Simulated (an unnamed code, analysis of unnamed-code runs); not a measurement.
**BaCd2P2 (P-3m1), nudged elastic band: V_Cd hop (3.2 Å) (q = −2)**

Wanted: path and barrier of a jump of Cd in BaCd2P2 (P-3m1) at charge −2. The case: V_Cd hop (3.2 Å), in a cell of 40 host atoms with 1 Cd taken out.

Program: the unnamed code. Level of theory: plane-wave PAW DFT, PBEsol; nudged elastic band between two relaxed defect structures at fixed charge in a uniform background. Results are calculated unless marked as measured.

Report form: the programs' logs are mostly left out.

### Step 1. The starting structure

The cell holds 39 atoms: 8 Ba, 15 Cd and 16 P. Its edges and angles: a = 8.736 Å, b = 8.736 Å, c = 14.935 Å, α = 90.0°, β = 90.0°, γ = 120.0°. It derives from BaCd2P2 (space group P-3m1). Nearest the centre at fractional (0.500, 0.750, 0.750): Cd37 at 1.60 Å, P18 at 2.16 Å, P39 at 2.16 Å, Cd17 at 3.48 Å, Cd8 at 3.48 Å, Cd26 at 3.48 Å, Cd36 at 3.48 Å, P28 at 3.77 Å. The cell carries charge −2.

The cell's shortest repeat is 8.7 Å.

### Step 2. Relaxation of the start point, charge −2

A barrier is counted from a minimum, so both ends are relaxed first. Small random displacements break the symmetry of the ideal sites, so that the defect can distort if it gains by it. The charge of −2 is set by the electron count, and a uniform background keeps the cell neutral.

File qm2.start/input.yaml:

```yaml
crystal:
  lattice:
    - [8.73635088, 6.0e-08, 0.0]
    - [-4.36817549, 7.56590177, 0.0]
    - [0.0, 0.0, 14.93468606]
  atoms:
    - { symbol: Ba, position: [0.0, 0.0, 0.0] }
    - { symbol: Cd, position: [0.33333333, 0.16666667, 0.18433466] }
    - { symbol: Cd, position: [0.16666667, 0.33333333, 0.31566534] }
    - { symbol: P, position: [0.33333333, 0.16666667, 0.36741517] }
    - { symbol: P, position: [0.16666667, 0.33333333, 0.13258483] }
    - { symbol: Ba, position: [0.0, 0.0, 0.5] }
    - { symbol: Cd, position: [0.33333333, 0.16666667, 0.68433466] }
    - { symbol: Cd, position: [0.16666667, 0.33333333, 0.81566534] }
    - { symbol: P, position: [0.33333333, 0.16666667, 0.86741517] }
    - { symbol: P, position: [0.16666667, 0.33333333, 0.63258483] }
    - { symbol: Ba, position: [0.0, 0.5, 0.0] }
    - { symbol: Cd, position: [0.33333333, 0.66666667, 0.18433466] }
    - { symbol: Cd, position: [0.16666667, 0.83333333, 0.31566534] }
    - { symbol: P, position: [0.33333333, 0.66666667, 0.36741517] }
    - { symbol: P, position: [0.16666667, 0.83333333, 0.13258483] }
    - { symbol: Ba, position: [0.0, 0.5, 0.5] }
    - { symbol: Cd, position: [0.16666667, 0.83333333, 0.81566534] }
    - { symbol: P, position: [0.33333333, 0.66666667, 0.86741517] }
    - { symbol: P, position: [0.16666667, 0.83333333, 0.63258483] }
    - { symbol: Ba, position: [0.5, 0.0, 0.0] }
    - { symbol: Cd, position: [0.83333333, 0.16666667, 0.18433466] }
    - { symbol: Cd, position: [0.66666667, 0.33333333, 0.31566534] }
    - { symbol: P, position: [0.83333333, 0.16666667, 0.36741517] }
    - { symbol: P, position: [0.66666667, 0.33333333, 0.13258483] }
    - { symbol: Ba, position: [0.5, 0.0, 0.5] }
    - { symbol: Cd, position: [0.83333333, 0.16666667, 0.68433466] }
    - { symbol: Cd, position: [0.66666667, 0.33333333, 0.81566534] }
    - { symbol: P, position: [0.83333333, 0.16666667, 0.86741517] }
    - { symbol: P, position: [0.66666667, 0.33333333, 0.63258483] }
    - { symbol: Ba, position: [0.5, 0.5, 0.0] }
    - { symbol: Cd, position: [0.83333333, 0.66666667, 0.18433466] }
    - { symbol: Cd, position: [0.66666667, 0.83333333, 0.31566534] }
    - { symbol: P, position: [0.83333333, 0.66666667, 0.36741517] }
    - { symbol: P, position: [0.66666667, 0.83333333, 0.13258483] }
    - { symbol: Ba, position: [0.5, 0.5, 0.5] }
    - { symbol: Cd, position: [0.83333333, 0.66666667, 0.68433466] }
    - { symbol: Cd, position: [0.66666667, 0.83333333, 0.81566534] }
    - { symbol: P, position: [0.83333333, 0.66666667, 0.86741517] }
    - { symbol: P, position: [0.66666667, 0.83333333, 0.63258483] }
total_charge: -2
basis:
  ecutwfc: 420
  xc_grid: 2
hamiltonian:
  xc: pbesol
kpoints:
  mp_grid: { grid: [1, 1, 1], shift: [0.25, 0.25, 0.25] }
scf:
  occupations: { method: fixed }
  max_iter: 100
output:
  forces: true
relax:
  f_tol: 0.015
  max_steps: 70
  random_displacement: { amplitude: 0.03, seed: 8587 }
```

Started as:

```console
$ dft run input.yaml --threads 4 --pin off --max-ram 7536MiB --backend cpu --events-out ev --progress --plain --runs-dir out
```

Elapsed: 22 s, on 4 threads of AMD EPYC 9R45, shared host; peak memory 1.7 GiB; 82 s of CPU time.

Relaxation path:

| step | energy less that of the first step (eV) | largest force component (eV/Å) |
| --- | --- | --- |
| 1 | 0.0000 | 0.7218 |
| 2 | -0.5368 | 0.5127 |
| 3 | -0.5380 | 0.3830 |
| 4 | -0.6576 | 0.0720 |
| 5 | -0.6621 | 0.0355 |
| 6 | -0.6633 | 0.0065 |

The atoms that moved most (Å, from the sites as typed, ahead of the random displacement, the mean shift of all atoms taken out):

| atom | dx | dy | dz | length |
| --- | --- | --- | --- | --- |
| Cd8 | -0.005 | 0.169 | -0.107 | 0.200 |
| Cd37 | -0.144 | -0.071 | -0.103 | 0.191 |
| Cd17 | 0.129 | -0.068 | -0.104 | 0.179 |
| Ba25 | 0.007 | -0.060 | 0.125 | 0.139 |
| Ba16 | 0.053 | 0.018 | 0.124 | 0.136 |
| Cd26 | 0.085 | -0.056 | -0.070 | 0.123 |
| P18 | 0.017 | -0.006 | 0.122 | 0.123 |
| Ba1 | -0.007 | 0.009 | -0.096 | 0.097 |

Final coordinates:

```xyz
39
Lattice="8.7364 0.0000 0.0000 -4.3682 7.5659 0.0000 0.0000 0.0000 14.9347" Properties=species:S:1:pos:R:3 pbc="T T T"
Ba   -0.0035    0.0122   -0.0918
Cd    2.1889    1.2572    2.7473
Cd    0.0004    2.5225    4.7688
P     2.2146    1.2539    5.4818
P    -0.0207    2.5275    2.0141
Ba   -0.0023    0.0000    7.5613
Cd    2.1192    1.2371   10.1665
Cd   -0.0021    2.6940   12.0792
P     2.2047    1.2419   12.9056
P    -0.0005    2.5947    9.4741
Ba   -2.1955    3.7946   -0.0389
Cd    0.0060    5.0403    2.7250
Cd   -2.1844    6.3154    4.7699
P     0.0300    5.0377    5.4569
P    -2.2099    6.3202    2.0151
Ba   -2.1274    3.8036    7.5958
Cd   -2.0515    6.2400   12.0821
P     0.0203    5.0408   13.0810
P    -2.2156    6.3204    9.4711
Ba    4.3627    0.0144   -0.0377
Cd    6.5576    1.2577    2.7472
Cd    4.3720    2.5301    4.7855
P     6.5701    1.2615    5.4874
P     4.3476    2.5329    2.0201
Ba    4.3788   -0.0570    7.5970
Cd    6.6404    1.2079   10.1547
Cd    4.3801    2.5269   12.1957
P     6.6045    1.2418   12.8963
P     4.3529    2.5290    9.5138
Ba    2.1870    3.7880   -0.0456
Cd    4.3735    5.0411    2.7470
Cd    2.1924    6.3209    4.7690
P     4.3981    5.0362    5.4813
P     2.1691    6.3191    2.0135
Ba    2.1885    3.7800    7.5599
Cd    4.3536    5.1077   10.1676
Cd    2.0434    6.2368   12.0831
P     4.4016    5.0536   12.9049
P     2.1154    6.2650    9.4767
```

Neighbours of Cd37 at the end:

| atom | distance (Å) |
| --- | --- |
| P18 | 2.553 |
| P39 | 2.608 |
| P28 | 2.703 |
| P38 | 2.763 |
| Cd26 | 3.195 |
| Cd36 | 3.206 |
| Ba30 | 3.727 |
| Ba20 | 3.731 |

Read from the output:

- free energy: -181509.1794 eV
- r.m.s. move of the farther half of the atoms: 0.05355 Å
- largest move from the ideal geometry of this structure, a common shift of the far atoms taken out: 0.2097 Å

The relaxation gained 0.663 eV and ended with a largest force component of 0.0065 eV/Å.

### Step 3. Relaxation of the end point, charge −2

The end point is relaxed in the same cell and settings, so that the two energies compare. Atoms more than 3.2 Å from the middle of the hop start where the first relaxation left them, the nearer ones on or close to their ideal places, with small random displacements.

File qm2.end/input.yaml:

```yaml
crystal:
  lattice:
    - [8.73635088, 6.0e-08, 0.0]
    - [-4.36817549, 7.56590177, 0.0]
    - [0.0, 0.0, 14.93468606]
  atoms:
    - { symbol: Ba, position: [-0.00054352, 0.00105307, -0.00763624] }
    - { symbol: Cd, position: [0.33269151, 0.16561361, 0.18246634] }
[... 5 atom lines left out ...]
    - { symbol: Cd, position: [0.17685316, 0.35551122, 0.80731763] }
[... 1 atom line left out ...]
    - { symbol: P, position: [0.17046445, 0.34238606, 0.63288194] }
[... 6 atom lines left out ...]
    - { symbol: Cd, position: [0.17661596, 0.82420199, 0.8075078] }
    - { symbol: P, position: [0.33333333, 0.66666667, 0.86741517] }
    - { symbol: P, position: [0.16313744, 0.83482133, 0.63267991] }
[... 5 atom lines left out ...]
    - { symbol: Ba, position: [0.49651098, -0.00808729, 0.507195] }
    - { symbol: Cd, position: [0.83896628, 0.15910092, 0.67845377] }
[... 1 atom line left out ...]
    - { symbol: P, position: [0.83709241, 0.16357044, 0.86202575] }
[... 7 atom lines left out ...]
    - { symbol: Cd, position: [0.83493888, 0.6745397, 0.67931622] }
    - { symbol: Cd, position: [0.333333, 0.666667, 0.684844] }
    - { symbol: P, position: [0.83685214, 0.66738887, 0.86260138] }
    - { symbol: P, position: [0.66666667, 0.83333333, 0.63258483] }
total_charge: -2
basis:
  ecutwfc: 420
  xc_grid: 2
hamiltonian:
  xc: pbesol
kpoints:
  mp_grid: { grid: [1, 1, 1], shift: [0.25, 0.25, 0.25] }
scf:
  occupations: { method: fixed }
  max_iter: 100
output:
  forces: true
relax:
  f_tol: 0.015
  max_steps: 70
  random_displacement: { amplitude: 0.01, seed: 8587 }
```

Elapsed: 26 s, on 4 threads; peak memory 1.7 GiB; 94 s of CPU time.

The steps of the relaxation:

| step | energy less that of the first step (eV) | largest force component (eV/Å) |
| --- | --- | --- |
| 1 | 0.0000 | 1.0503 |
| 2 | -0.7200 | 0.2710 |
| 3 | -0.6572 | 0.6833 |
| 4 | -0.6993 | 0.2576 |
| 5 | -0.7916 | 0.0359 |
| 6 | -0.7933 | 0.0116 |

Relaxation steps 3, 4 were tried and not accepted.

The atoms that moved most (Å, from the sites as typed, ahead of the random displacement, the mean shift of all atoms taken out):

| atom | dx | dy | dz | length |
| --- | --- | --- | --- | --- |
| Cd26 | -0.076 | -0.113 | 0.177 | 0.224 |
| Cd8 | -0.075 | -0.110 | 0.177 | 0.222 |
| Cd36 | -0.107 | 0.009 | 0.163 | 0.195 |
| Cd17 | -0.104 | 0.009 | 0.163 | 0.193 |
| Cd37 | 0.147 | 0.072 | 0.077 | 0.181 |
| P39 | -0.014 | 0.007 | -0.140 | 0.141 |
| P18 | 0.078 | 0.045 | -0.042 | 0.100 |
| Ba25 | 0.000 | 0.061 | -0.074 | 0.096 |

Neighbours of Cd37 at the end:

| atom | distance (Å) |
| --- | --- |
| P39 | 2.553 |
| P18 | 2.608 |
| P10 | 2.704 |
| P19 | 2.762 |
| Cd8 | 3.195 |
| Cd17 | 3.206 |
| Ba25 | 3.726 |
| Ba35 | 3.728 |

Read from the output:

```
free energy                                                                                       : -181509.1793 eV
r.m.s. move of the farther half of the atoms                                                      : 0.05266 Å
largest move from the ideal geometry of this structure, a common shift of the far atoms taken out : 0.2154 Å
```

The relaxation gained 0.793 eV and ended with a largest force component of 0.012 eV/Å. The end lies within 1 meV of the start.

### Step 4. Nudged elastic band, charge −2

3 movable images are laid between the ends on a pair-potential path, which keeps atoms from colliding in the first guess. Each image feels the true force across the path and a spring force along it. The highest image is set to climb to the top of the path.

This step: plane-wave PAW DFT, PBEsol; nudged elastic band between two relaxed defect structures at fixed charge in a uniform background.

File qm2.neb/input.yaml:

```yaml
crystal:
  lattice:
    - [8.73635088, 6.0e-08, 0.0]
    - [-4.36817549, 7.56590177, 0.0]
    - [0.0, 0.0, 14.93468606]
  atoms:
    - { symbol: Ba, position: [0.00040078, 0.00160752, -0.00614991] }
    - { symbol: Cd, position: [0.33363581, 0.16616806, 0.18395268] }
    - { symbol: Cd, position: [0.16674988, 0.33340414, 0.31931095] }
    - { symbol: P, position: [0.33635708, 0.16573319, 0.36705013] }
    - { symbol: P, position: [0.16466625, 0.33407099, 0.13485916] }
    - { symbol: Ba, position: [-0.00027024, -4.18e-06, 0.50629254] }
    - { symbol: Cd, position: [0.32432682, 0.16351168, 0.68073045] }
    - { symbol: Cd, position: [0.17779746, 0.35606567, 0.80880396] }
    - { symbol: P, position: [0.33442934, 0.16414207, 0.86413456] }
    - { symbol: P, position: [0.17140875, 0.3429405, 0.63436828] }
    - { symbol: Ba, position: [-0.0005296, 0.50154405, -0.00260446] }
    - { symbol: Cd, position: [0.33377861, 0.66618711, 0.18246253] }
    - { symbol: Cd, position: [0.16732284, 0.83472418, 0.31938182] }
    - { symbol: P, position: [0.3363588, 0.66583926, 0.36538142] }
    - { symbol: P, position: [0.16472297, 0.83535845, 0.13492421] }
    - { symbol: Ba, position: [0.00784992, 0.50272624, 0.50860258] }
    - { symbol: Cd, position: [0.17756027, 0.82475643, 0.80899414] }
    - { symbol: P, position: [0.3354446, 0.66625298, 0.87588254] }
    - { symbol: P, position: [0.16408174, 0.83537578, 0.63416625] }
    - { symbol: Ba, position: [0.50032938, 0.0019032, -0.00252382] }
    - { symbol: Cd, position: [0.83371942, 0.16622756, 0.18394922] }
    - { symbol: Cd, position: [0.66764196, 0.33440759, 0.3204316] }
    - { symbol: P, position: [0.83540958, 0.16672967, 0.36742919] }
    - { symbol: P, position: [0.66503634, 0.33477746, 0.13526457] }
    - { symbol: Ba, position: [0.49745528, -0.00753285, 0.50868133] }
    - { symbol: Cd, position: [0.83991058, 0.15965536, 0.6799401] }
    - { symbol: Cd, position: [0.66836038, 0.33398495, 0.81660388] }
    - { symbol: P, position: [0.83803671, 0.16412489, 0.86351209] }
    - { symbol: P, position: [0.66538252, 0.33426753, 0.63702599] }
    - { symbol: Ba, position: [0.50066439, 0.50066485, -0.00305619] }
    - { symbol: Cd, position: [0.83375233, 0.66628572, 0.18393649] }
    - { symbol: Cd, position: [0.66868013, 0.83544804, 0.3193211] }
    - { symbol: P, position: [0.83624651, 0.66564159, 0.36701902] }
    - { symbol: P, position: [0.66588279, 0.83520182, 0.13482108] }
    - { symbol: Ba, position: [0.50030892, 0.49960359, 0.50619732] }
    - { symbol: Cd, position: [0.83588318, 0.67509414, 0.68080256] }
    - { symbol: Cd, position: [0.64606443, 0.82432856, 0.80906509] }
    - { symbol: P, position: [0.83779644, 0.66794331, 0.86408772] }
    - { symbol: P, position: [0.65616957, 0.82806165, 0.63454167] }
total_charge: -2
basis:
  ecutwfc: 420
  xc_grid: 2
hamiltonian:
  xc: pbesol
kpoints:
  mp_grid: { grid: [1, 1, 1], shift: [0.25, 0.25, 0.25] }
scf:
  occupations: { method: fixed }
  max_iter: 100
output:
  forces: true
neb:
  images: 3
  f_tol: 0.03
  climbing: true
  initial_path: idpp
  max_iterations: 45
  order_check: true
  optimiser: lbfgs
  final_atoms:
    - { symbol: Ba, position: [-0.00654579, -0.00177786, -0.00605208] }
    - { symbol: Cd, position: [0.33380652, 0.16669152, 0.18215523] }
[... 5 atom lines left out ...]
    - { symbol: Cd, position: [0.16139982, 0.34134494, 0.82263173] }
[... 1 atom line left out ...]
    - { symbol: P, position: [0.163242, 0.33671837, 0.63902337] }
[... 6 atom lines left out ...]
    - { symbol: Cd, position: [0.16568085, 0.8257263, 0.82187193] }
    - { symbol: P, position: [0.34565168, 0.6729859, 0.8680212] }
    - { symbol: P, position: [0.1636683, 0.83284428, 0.63843669] }
[... 5 atom lines left out ...]
    - { symbol: Ba, position: [0.50091615, 0.00037419, 0.50571427] }
    - { symbol: Cd, position: [0.82318027, 0.14461304, 0.69378501] }
[... 1 atom line left out ...]
    - { symbol: P, position: [0.82992113, 0.15784423, 0.86826858] }
[... 7 atom lines left out ...]
    - { symbol: Cd, position: [0.82371668, 0.67612682, 0.69365726] }
    - { symbol: Cd, position: [0.35531691, 0.67661477, 0.69345106] }
    - { symbol: P, position: [0.83738957, 0.66549454, 0.86848049] }
    - { symbol: P, position: [0.66591518, 0.83460336, 0.62664415] }
```

It took 6.4 min on 4 threads; peak memory 4.5 GiB.

Images along the path:

| image | path (Å) | energy (eV) | Cd37: x, y, z (Å) |
| --- | --- | --- | --- |
| 0 | 0.000 | 0.0000 | 2.043, 6.237, 12.083 |
| 1 | 0.766 | 0.2524 | 1.568, 6.019, 11.695 |
| 2 | 1.533 | 0.5116 | 1.097, 5.677, 11.221 |
| 3 | 2.301 | 0.2517 | 0.626, 5.332, 10.746 |
| 4 | 3.070 | 0.0001 | 0.149, 5.119, 10.356 |

This step gave:

```yaml
free_energy: -181508.6678 eV
barrier_forward: 0.5116 eV
barrier_backward: 0.5115 eV
end_less_start: 1.15e-4 eV
hop_length: 2.797 Å
```

Track of the atom that was set to move:

| image | x (Å) | y (Å) | z (Å) | nearest neighbour | distance (Å) |
| --- | --- | --- | --- | --- | --- |
| 0 | 2.043 | 6.237 | 12.08 | P | 2.553 |
| 1 | 1.568 | 6.019 | 11.7 | P | 2.443 |
| 2 | 1.097 | 5.677 | 11.22 | P | 2.387 |
| 3 | 0.626 | 5.332 | 10.75 | P | 2.444 |
| 4 | 0.149 | 5.119 | 10.36 | P | 2.553 |

The band met its tolerance of 0.03 eV/Å after 21 iterations, with image 2 on top (the start counts as 0). Cd37, which moves farthest between the ends, has 4 P at 2.55 to 2.76 Å nearest at the start and 2 P at 2.39 Å at the top.

### Step 5. Results

```
barrier forward                         : 0.51 eV
barrier backward                        : 0.51 eV
end less start                          : 0.00 eV
hop length                              : 2.80 Å
band iterations, as the log counts them : 21
```

The top of the band lies 0.51 eV above the start and 0.51 eV above the end, which are alike in energy and neighbours. With an assumed prefactor of 1e13 per second it gives one hop a second along this one path at about 200 K; whether such hops link up through the crystal wasn't checked. At the top Cd37 stands 2.39 Å from its nearest P, 0.17 Å closer than at the start. No image-charge correction is applied; it largely cancels along a path if the charge stays localised alike. Limits: one k-point off the zone centre stands for the whole zone; periodic copies of the defect are only 8.7 Å apart; spin–orbit coupling, which can matter with heavy atoms, is left out.

[Logs are printed without paths, hosts, clocks, repeated set-up lines and the standing remarks that a program may print on its own settings, such as how far it seeks lower states.]

[Hosts, paths, dates, database ids (printed as entryN), source tags and the programs' standing remarks are cut or masked in the printed files.]
